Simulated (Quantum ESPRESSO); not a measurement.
# The (110) face of fcc Sr (8-atom slab): surface electronic structure, part 2 of 6

Wanted: the bands by layer, the work function or ionisation potential, and valence spectra of the (110) face of fcc Sr (8-atom slab).

Quantum ESPRESSO 7.5; DFT, PBEsol, plane waves, ultrasoft GBRV pseudopotentials, scalar-relativistic.

So far, gap on the k-mesh (eV): step 2 (the crystal that the slab is cut from) 0.0538.

### 4. Self-consistent run

The self-consistent run comes first.

Contents of scf.in:

```
&control
  calculation = 'scf'
  prefix = 'pes'
  outdir = './tmp'
  pseudo_dir = './pp'
  tprnfor = .true.
/
&system
  ibrav = 0
  nat = 8
  ntyp = 1
  ecutwfc = 40.0
  ecutrho = 200.0
  occupations = 'smearing'
  nbnd = 65
  smearing = 'fd'
  degauss = 0.00367
/
&electrons
  conv_thr = 4.8e-08
  mixing_beta = 0.3
  electron_maxstep = 120
  mixing_mode = 'local-TF'
/
ATOMIC_SPECIES
Sr 87.6200 sr_pbesol_v1.uspp.F.UPF
CELL_PARAMETERS angstrom
 6.084700210 0.000000000 0.000000000
 0.000000000 4.302534110 0.000000000
 0.000000000 0.000000000 28.058864850
ATOMIC_POSITIONS crystal
Sr 1.000000000 0.000000000 0.761955500
Sr 0.500000000 0.500000000 0.689355220
Sr 1.000000000 0.000000000 0.616519640
Sr 0.500000000 0.500000000 0.538334880
Sr 1.000000000 0.000000000 0.461665120
Sr 0.500000000 0.500000000 0.383480360
Sr 1.000000000 0.000000000 0.310644780
Sr 0.500000000 0.500000000 0.238044500
K_POINTS automatic
6 10 1 0 0 0
```

On the command line:

```console
> OMP_NUM_THREADS=1 mpirun -n 4 pw.x -nk 4 -in scf.in > scf.out
```

What it wrote:

```text
[banner, memory and clock lines left out]
Program PWSCF v.7.5 starts

          URL

     Message from routine setup:
     using ibrav=0 with symmetry is DISCOURAGED, use correct ibrav instead

     G-vector sticks info

     bravais-lattice index     =            0
     lattice parameter (alat)  =      11.4984  a.u.
     unit-cell volume          =    4957.1288 (a.u.)^3
     number of atoms/cell      =            8
     number of atomic types    =            1
     number of electrons       =        80.00
     number of Kohn-Sham states=           65
     kinetic-energy cutoff     =      40.0000  Ry
     charge density cutoff     =     200.0000  Ry
     scf convergence threshold =      4.8E-08
     mixing beta               =       0.3000
     number of iterations used =            8  local-TF  mixing
     Exchange-correlation= SLA  PW   PSX  PSC
                           (   1   4  10   8   0   0   0)

     celldm(1)=  11.498417  celldm(2)=   0.000000  celldm(3)=   0.000000
     celldm(4)=   0.000000  celldm(5)=   0.000000  celldm(6)=   0.000000

     crystal axes: (cart. coord. in units of alat)
               a(1) = (   1.000000   0.000000   0.000000 )
               a(2) = (   0.000000   0.707107   0.000000 )
               a(3) = (   0.000000   0.000000   4.611380 )

     reciprocal axes: (cart. coord. in units 2 pi/alat)
               b(1) = (  1.000000  0.000000  0.000000 )
               b(2) = (  0.000000  1.414213  0.000000 )
               b(3) = (  0.000000  0.000000  0.216855 )

     PseudoPot. # 1 for Sr read from file:
     ./pp/sr_pbesol_v1.uspp.F.UPF
     Pseudo is Ultrasoft + core correction, Zval = 10.0
     Generated by new atomic code, or converted to UPF format
     Using radial grid of  883 points,  6 beta functions with:
                l(1) =   0
                l(2) =   0
                l(3) =   1
                l(4) =   1
                l(5) =   2
                l(6) =   2
     Q(r) pseudized with  6 coefficients,  rinner =    1.400   1.400   1.400
                                                       1.400   1.400

     atomic species   valence    mass     pseudopotential
     Sr               10.00    87.62000     Sr( 1.00)

      8 Sym. Ops., with inversion, found ( 4 have fractional translation)

   Cartesian axes

     site n.     atom                  positions (alat units)
         1        Sr     tau(   1) = (   1.0000000   0.0000000   3.5136664  )
         2        Sr     tau(   2) = (   0.5000000   0.3535535   3.1788789  )
         3        Sr     tau(   3) = (   1.0000000   0.0000000   2.8430063  )
         4        Sr     tau(   4) = (   0.5000000   0.3535535   2.4824667  )
         5        Sr     tau(   5) = (   1.0000000   0.0000000   2.1289133  )
         6        Sr     tau(   6) = (   0.5000000   0.3535535   1.7683737  )
         7        Sr     tau(   7) = (   1.0000000   0.0000000   1.4325011  )
         8        Sr     tau(   8) = (   0.5000000   0.3535535   1.0977136  )

     number of k points=    24  Fermi-Dirac smearing, width (Ry)=  0.0037
                       cart. coord. in units 2pi/alat
        k(    1) = (   0.0000000   0.0000000   0.0000000), wk =   0.0333333
        k(    2) = (   0.0000000   0.1414213   0.0000000), wk =   0.0666667
        k(    3) = (   0.0000000   0.2828426   0.0000000), wk =   0.0666667
        k(    4) = (   0.0000000   0.4242639   0.0000000), wk =   0.0666667
        k(    5) = (   0.0000000   0.5656853   0.0000000), wk =   0.0666667
        k(    6) = (   0.0000000  -0.7071066   0.0000000), wk =   0.0333333
        k(    7) = (   0.1666667   0.0000000   0.0000000), wk =   0.0666667
        k(    8) = (   0.1666667   0.1414213   0.0000000), wk =   0.1333333
        k(    9) = (   0.1666667   0.2828426   0.0000000), wk =   0.1333333
        k(   10) = (   0.1666667   0.4242639   0.0000000), wk =   0.1333333
        k(   11) = (   0.1666667   0.5656853   0.0000000), wk =   0.1333333
        k(   12) = (   0.1666667  -0.7071066   0.0000000), wk =   0.0666667
        k(   13) = (   0.3333333   0.0000000   0.0000000), wk =   0.0666667
        k(   14) = (   0.3333333   0.1414213   0.0000000), wk =   0.1333333
        k(   15) = (   0.3333333   0.2828426   0.0000000), wk =   0.1333333
        k(   16) = (   0.3333333   0.4242639   0.0000000), wk =   0.1333333
        k(   17) = (   0.3333333   0.5656853   0.0000000), wk =   0.1333333
        k(   18) = (   0.3333333  -0.7071066   0.0000000), wk =   0.0666667
        k(   19) = (  -0.5000000   0.0000000   0.0000000), wk =   0.0333333
        k(   20) = (  -0.5000000   0.1414213   0.0000000), wk =   0.0666667
        k(   21) = (  -0.5000000   0.2828426   0.0000000), wk =   0.0666667
        k(   22) = (  -0.5000000   0.4242639   0.0000000), wk =   0.0666667
        k(   23) = (  -0.5000000   0.5656853   0.0000000), wk =   0.0666667
        k(   24) = (  -0.5000000  -0.7071066   0.0000000), wk =   0.0333333

     Dense  grid:   236741 G-vectors     FFT dimensions: (  54,  40, 240)

     Smooth grid:   169511 G-vectors     FFT dimensions: (  48,  36, 216)

     Check: negative core charge=   -0.000001

     Initial potential from superposition of free atoms

     starting charge      79.7539, renormalised to      80.0000

     negative rho (up, down):  4.983E-01 0.000E+00
     Starting wfcs are  104 randomized atomic wfcs

     per-process dynamical memory:   314.8 Mb

     Self-consistent Calculation

     iteration #  1     ecut=    40.00 Ry     beta= 0.30
     Davidson diagonalization with overlap
     ethr =  1.00E-02,  avg # of iterations =  2.0

     negative rho (up, down):  4.993E-01 0.000E+00

     total energy              =    -560.44714292 Ry
     estimated scf accuracy    <       1.10851430 Ry

     iteration #  2     ecut=    40.00 Ry     beta= 0.30
     Davidson diagonalization with overlap
     ethr =  1.39E-03,  avg # of iterations =  1.0

     negative rho (up, down):  5.044E-01 0.000E+00

     total energy              =    -560.32035092 Ry
     estimated scf accuracy    <       0.72771034 Ry

     iteration #  3     ecut=    40.00 Ry     beta= 0.30
     Davidson diagonalization with overlap
     ethr =  9.10E-04,  avg # of iterations =  1.0

     negative rho (up, down):  5.087E-01 0.000E+00

     total energy              =    -560.36514495 Ry
     estimated scf accuracy    <       0.04143105 Ry

     iteration #  4     ecut=    40.00 Ry     beta= 0.30
     Davidson diagonalization with overlap
     ethr =  5.18E-05,  avg # of iterations =  7.4

     negative rho (up, down):  5.153E-01 0.000E+00

     total energy              =    -560.35846555 Ry
[...]
Davidson diagonalization with overlap
     ethr =  6.07E-06,  avg # of iterations =  1.4

     negative rho (up, down):  5.185E-01 0.000E+00

     total energy              =    -560.36312202 Ry
     estimated scf accuracy    <       0.00724951 Ry

     iteration #  8     ecut=    40.00 Ry     beta= 0.30
     Davidson diagonalization with overlap
     ethr =  6.07E-06,  avg # of iterations =  3.0

     negative rho (up, down):  5.179E-01 0.000E+00

     total energy              =    -560.36326754 Ry
     estimated scf accuracy    <       0.00214101 Ry

     iteration #  9     ecut=    40.00 Ry     beta= 0.30
     Davidson diagonalization with overlap
     ethr =  2.68E-06,  avg # of iterations =  2.0

     negative rho (up, down):  5.175E-01 0.000E+00

     total energy              =    -560.36329280 Ry
     estimated scf accuracy    <       0.00079237 Ry

     iteration # 10     ecut=    40.00 Ry     beta= 0.30
     Davidson diagonalization with overlap
     ethr =  9.90E-07,  avg # of iterations =  4.6

     negative rho (up, down):  5.176E-01 0.000E+00

     total energy              =    -560.36337032 Ry
     estimated scf accuracy    <       0.00002232 Ry

     iteration # 11     ecut=    40.00 Ry     beta= 0.30
     Davidson diagonalization with overlap
     ethr =  2.79E-08,  avg # of iterations =  4.1

     negative rho (up, down):  5.180E-01 0.000E+00

     total energy              =    -560.36338398 Ry
     estimated scf accuracy    <       0.00005160 Ry

     iteration # 12     ecut=    40.00 Ry     beta= 0.30
     Davidson diagonalization with overlap
     ethr =  2.79E-08,  avg # of iterations =  4.1

     negative rho (up, down):  5.180E-01 0.000E+00

     total energy              =    -560.36339056 Ry
     estimated scf accuracy    <       0.00000141 Ry

     iteration # 13     ecut=    40.00 Ry     beta= 0.30
     Davidson diagonalization with overlap
     ethr =  1.76E-09,  avg # of iterations =  4.1

     negative rho (up, down):  5.179E-01 0.000E+00

     total energy              =    -560.36339090 Ry
     estimated scf accuracy    <       0.00000158 Ry

     iteration # 14     ecut=    40.00 Ry     beta= 0.30
     Davidson diagonalization with overlap
     ethr =  1.76E-09,  avg # of iterations =  1.9

     negative rho (up, down):  5.179E-01 0.000E+00

     End of self-consistent calculation

          k = 0.0000 0.0000 0.0000 ( 21197 PWs)   bands (ev):

   -35.0888 -35.0888 -34.5117 -34.5033 -34.4591 -34.4591 -34.4338 -34.4336
   -17.1064 -17.1064 -17.0686 -17.0686 -16.9874 -16.9874 -16.5649 -16.5408
   -16.5217 -16.5083 -16.4864 -16.4775 -16.4758 -16.4684 -16.4521 -16.4360
   -16.4295 -16.4048 -16.4024 -16.4013 -16.3836 -16.3799 -16.3647 -16.3645
    -1.4429  -1.1177  -0.5433   0.1930   0.9675   1.5431   1.7233   1.8295
     2.2358   2.2784   2.4497   2.8007   2.8405   2.9107   2.9124   2.9850
     3.0283   3.0768   3.2586   3.5024   3.7314   4.0601   4.1090   4.3591
     4.3909   4.4095   4.4528   4.4533   4.4946   4.6399   4.7823   4.8228
     4.8240

          k = 0.0000 0.1414 0.0000 ( 21187 PWs)   bands (ev):

   -35.0884 -35.0884 -34.5111 -34.5031 -34.4586 -34.4586 -34.4335 -34.4333
   -17.1056 -17.1056 -17.0674 -17.0674 -16.9964 -16.9964 -16.5606 -16.5408
   -16.5232 -16.5052 -16.4887 -16.4753 -16.4744 -16.4720 -16.4525 -16.4464
   -16.4315 -16.4138 -16.4055 -16.4019 -16.3856 -16.3824 -16.3744 -16.3733
    -1.3383  -1.0151  -0.4459   0.2828   1.0499   1.6362   1.7915   1.9034
     2.2976   2.3220   2.4852   2.7583   2.8003   2.8646   2.9271   2.9437
     3.0582   3.1122   3.1929   3.4900   3.6203   3.8934   4.0621   4.1202
     4.4618   4.4810   4.4854   4.5180   4.5964   4.5967   4.7228   4.8861
     4.9081

          k = 0.0000 0.2828 0.0000 ( 21182 PWs)   bands (ev):

[...]
4.8828

          k = 0.0000 0.4243 0.0000 ( 21220 PWs)   bands (ev):

[...]
5.0207

          k = 0.0000 0.5657 0.0000 ( 21220 PWs)   bands (ev):

[...]
5.2088

          k = 0.0000-0.7071 0.0000 ( 21264 PWs)   bands (ev):

[...]
5.7587

          k = 0.1667 0.0000 0.0000 ( 21169 PWs)   bands (ev):

[...]
4.7857

          k = 0.1667 0.1414 0.0000 ( 21157 PWs)   bands (ev):

[...]
4.8233

          k = 0.1667 0.2828 0.0000 ( 21189 PWs)   bands (ev):

[...]
4.8958

          k = 0.1667 0.4243 0.0000 ( 21220 PWs)   bands (ev):

[...]
5.1091

          k = 0.1667 0.5657 0.0000 ( 21208 PWs)   bands (ev):

[...]
5.3798

          k = 0.1667-0.7071 0.0000 ( 21224 PWs)   bands (ev):

[...]
5.4993

          k = 0.3333 0.0000 0.0000 ( 21183 PWs)   bands (ev):

[...]
4.7540

          k = 0.3333 0.1414 0.0000 ( 21148 PWs)   bands (ev):

[...]
4.8186

          k = 0.3333 0.2828 0.0000 ( 21153 PWs)   bands (ev):

[...]
4.9193

          k = 0.3333 0.4243 0.0000 ( 21167 PWs)   bands (ev):

[...]
5.0051

          k = 0.3333 0.5657 0.0000 ( 21178 PWs)   bands (ev):

[...]
5.0051

          k = 0.3333-0.7071 0.0000 ( 21202 PWs)   bands (ev):

[...]
4.9760

          k =-0.5000 0.0000 0.0000 ( 21176 PWs)   bands (ev):

[...]
4.7130

          k =-0.5000 0.1414 0.0000 ( 21156 PWs)   bands (ev):

[...]
4.7865

          k =-0.5000 0.2828 0.0000 ( 21106 PWs)   bands (ev):

[...]
4.9313

          k =-0.5000 0.4243 0.0000 ( 21132 PWs)   bands (ev):

[...]
4.8941

          k =-0.5000 0.5657 0.0000 ( 21194 PWs)   bands (ev):

[...]
4.8300

          k =-0.5000-0.7071 0.0000 ( 21228 PWs)   bands (ev):

   -35.0847 -35.0847 -34.5031 -34.5031 -34.4540 -34.4540 -34.4307 -34.4307
   -17.0969 -17.0969 -17.0818 -17.0818 -17.0600 -17.0600 -16.5760 -16.5760
   -16.5218 -16.5218 -16.5202 -16.5202 -16.4982 -16.4982 -16.4631 -16.4631
   -16.4624 -16.4624 -16.4181 -16.4181 -16.4066 -16.4066 -16.3965 -16.3965
     1.0556   1.0556   1.4021   1.4021   1.9882   1.9882   2.0207   2.0207
     2.0958   2.0958   2.1142   2.1142   2.4453   2.4453   2.5769   2.5769
     2.8644   2.8644   3.0961   3.0961   3.5075   3.5075   3.9617   3.9617
     3.9906   3.9907   4.2435   4.2435   4.3238   4.3239   4.4440   4.4440
     4.6653

     the Fermi energy is     2.0803 ev

!    total energy              =    -560.36339098 Ry
     estimated scf accuracy    <       0.00000004 Ry
     smearing contrib. (-TS)   =      -0.00731134 Ry
     internal energy E=F+TS    =    -560.35607964 Ry

     The total energy is F=E-TS. E is the sum of the following terms:
     one-electron contribution =   -1420.22801196 Ry
     hartree contribution      =     708.57836047 Ry
     xc contribution           =    -143.79397666 Ry
     ewald contribution        =     295.08754851 Ry

     convergence has been achieved in  14 iterations

     negative rho (up, down):  5.179E-01 0.000E+00

     Forces acting on atoms (cartesian axes, Ry/au):

     atom    1 type  1   force =     0.00000000    0.00000000   -0.00035679
     atom    2 type  1   force =     0.00000000    0.00000000   -0.00152037
     atom    3 type  1   force =     0.00000000    0.00000000   -0.00377469
     atom    4 type  1   force =     0.00000000    0.00000000   -0.00068299
     atom    5 type  1   force =     0.00000000    0.00000000    0.00068299
     atom    6 type  1   force =     0.00000000    0.00000000    0.00377469
     atom    7 type  1   force =     0.00000000    0.00000000    0.00152037
     atom    8 type  1   force =     0.00000000    0.00000000    0.00035679

     Total force =     0.005857     Total SCF correction =     0.000378

     XML data file, charge density, pseudopotentials, collected wavefunctions

                                        0.00s GPU  (     408 calls)
```

The job ended after 5 min (4 MPI ranks of Arm Neoverse V1, shared host; 20 min of CPU time).

Numbers from this step:

| Quantity | Value |
| --- | --- |
| free energy | -7624.1323 eV |
| Fermi energy | 2.080 eV |

### 5. Planar potential and vacuum level

pp.x writes the bare plus Hartree potential and average.x takes its planar mean, whose flat part in the vacuum is the vacuum level.

Contents of pp.in:

```
&inputpp
  prefix = 'pes'
  outdir = './tmp'
  filplot = 'v.dat'
  plot_num = 11
/
```

Contents of average.in:

```
1
v.dat
1.0
400
3
3.779
```

On the command line:

```console
> OMP_NUM_THREADS=1 pp.x -in pp.in > pp.out
> OMP_NUM_THREADS=1 average.x < average.in > average.out
```

What it wrote:

```text
[banner, memory and clock lines left out]
Program POST-PROC v.7.5 starts

          URL

     ./tmp/pes.save/

     IMPORTANT: XC functional enforced from input :
     Exchange-correlation= PBESOL
                           (   1   4  10   8   0   0   0)
     Any further DFT definition will be discarded
     Please, verify this is what you really want

     G-vector sticks info

     Check: negative core charge=   -0.000001

     negative rho (up, down):  5.179E-01 0.000E+00

     Calling punch_plot, plot_num =  11
     Writing data to file  v.dat
     Message from routine chdens:
     namelist plot not found or invalid, exiting
```

It took 2.9 s on 1 MPI rank.

This step gave:

```yaml
work_function_upper_face: 2.603 eV
work_function_lower_face: 2.603 eV
```

The planar mean, electrostatic potential oscillates, so the rows of the table below give means over windows of 2.1 Å about each position, cut where the curve ends. Its maxima inside the range that stand out by 2 % of the span (Å: eV): 7.7: -1.27, 9.8: -1.10, 11.9: -0.592, 14.0: -0.790, 16.2: -0.592, 18.3: -1.10, 20.3: -1.27. Its minima: 6.7: -8.34, 8.7: -8.02, 10.7: -8.05, 13.0: -8.02, 15.1: -8.02, 17.3: -8.05, 19.4: -8.02, 21.4: -8.34.

From the Fermi level. The planar mean, electrostatic potential by z; means over each step:

z (Å), planar mean, electrostatic potential (eV) and a bar from the least value:
```
     1.05       2.60 ##############################
     3.15       2.55 ##############################
     5.25       0.60 #####################
     7.35      -4.46 
     9.45      -4.25 #
    11.55      -3.70 ###
    13.65      -3.90 ##
    15.75      -3.76 ###
    17.85      -4.19 #
    19.95      -4.33 #
    22.05      -2.83 #######
    24.15       2.40 #############################
    26.25       2.60 ##############################
```

[end of part 2 of 6]

[Logs are printed without paths, hosts, clocks, repeated set-up lines and the standing remarks that a program may print on its own settings, such as how far it seeks lower states.]

[Hosts, paths, dates, database ids (printed as entryN), source tags and the programs' standing remarks are cut or masked in the printed files.]

[Maps of the electrostatic potential energy from the unnamed code leave out the sawtooth potential of an applied field or a dipole correction, so their vacuum need not be flat; work functions include it.]
